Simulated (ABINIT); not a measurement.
A series of runs on GaN (F-43m).

It takes space group F-43m (No. 216, cubic). The conventional cell has a = 4.507 Å, b = 4.507 Å, c = 4.507 Å, α = 90.00°, β = 90.00°, γ = 90.00°. Nearest to Ga lie 4 N at 1.95 Å. Nearest to N lie 4 Ga at 1.95 Å. Farther neighbours and most contacts between anions are not listed.

```cif
data_structure
_symmetry_space_group_name_H-M 'P 1'
_symmetry_Int_Tables_number 1
_cell_length_a 3.1869
_cell_length_b 3.1869
_cell_length_c 3.1869
_cell_angle_alpha 60.000
_cell_angle_beta 60.000
_cell_angle_gamma 60.000
_cell_volume 22.89
loop_
_atom_site_label
_atom_site_type_symbol
_atom_site_fract_x
_atom_site_fract_y
_atom_site_fract_z
_atom_site_occupancy
Ga1 Ga 0.00000 0.00000 0.00000 1
N2 N 0.75000 0.75000 0.75000 1
```

The cell and positions are those that the Materials Project relaxed with its own functionals (PBE, PBE+U or r2SCAN), kept fixed. This is not the form that GaN usually takes at ambient conditions.

One G0W0 run on LDA (6×6×6 mesh, 91 bands, screening to 179.6 eV, Godby-Needs plasmon pole) corrected all points of the mesh. The rows give the lowest empty level at some of them and its correction, each set counted from its own valence top. Program: ABINIT 10.8.3.

```tsv
k point	LDA level (eV)	correction (eV)
Γ	1.752	1.154
(0.167, 0.167, 0.000)	3.83	1.285
(0.500, 0.333, 0.000)	4.434	1.219
(-0.333, 0.500, 0.167)	5.224	1.266
(0.500, 0.333, 0.167)	5.873	1.373
```

Fit the values against the LDA level by a straight line and predict the withheld point, (-0.167, 0.167, 0.000) (LDA level = 4.741). How good is the prediction?

Least squares: the means are x = 4.223 and y = 1.259 eV; Σ(x − x̄)(y − ȳ) = 0.4366 and Σ(x − x̄)² = 10.03, so the slope is 0.04354.

correction: 1.075 +0.0435 x eV, with an r.m.s. residual of 0.038 eV. It predicts 1.282 eV; the run gave 1.417 eV, a miss of +0.135 eV, 51 % of the range of the series. The form is too simple for this series.

A rigid shift has slope zero. Here the lowest empty band is stretched by 4.4 %, and over these points the correction spans 0.26 eV. The scatter about the line shows that the correction follows the character of each state, not its energy alone.

Limits: not at the basis limit; no spin-orbit coupling.

Measured cost of this study's runs, whether or not they are used above (ABINIT, LDA, GaN, 2 atoms, cutoff 45 Ha), all on 4 MPI ranks of Arm Neoverse V1, shared host:

| run | k-mesh | bands | screening cutoff | frequencies | wall time |
| --- | --- | --- | --- | --- | --- |
| SCF | 8×8×8 | – | – | – | 15 s |
| states at fixed density | 6×6×6 | 99 | – | – | 40 s |
| screening | 6×6×6 | 91 | 6.6 Ha | plasmon pole | 85 s |
| G0W0 self-energy | 6×6×6 | 91 | 6.6 Ha | plasmon pole | 4.4 min |

Each time is that of one step. Some steps read the files of earlier runs, which need not all be listed here.

[Paths, hosts, dates, memory and timing lines, banners, echoed tables and standing remarks are left out of the program output.]

[Logs are printed without paths, hosts, clocks, repeated set-up lines and the standing remarks that a program may print on its own settings, such as how far it seeks lower states.]

[Runs of the session that timed out or met a known fault of the program may be left out.]

[Hosts, paths, dates, database ids (printed as entryN), source tags and the programs' standing remarks are cut or masked in the printed files.]

[G0W0 gaps are taken among the corrected bands and points alone; a level outside them can change the order at an edge.]

[Where the unnamed code stands beside ABINIT at settings called matched, ABINIT's density can come from a denser mesh and the files from another edition; pairs whose starting gaps differed by over 0.03 eV were left out, so agreement reads better than it is.]
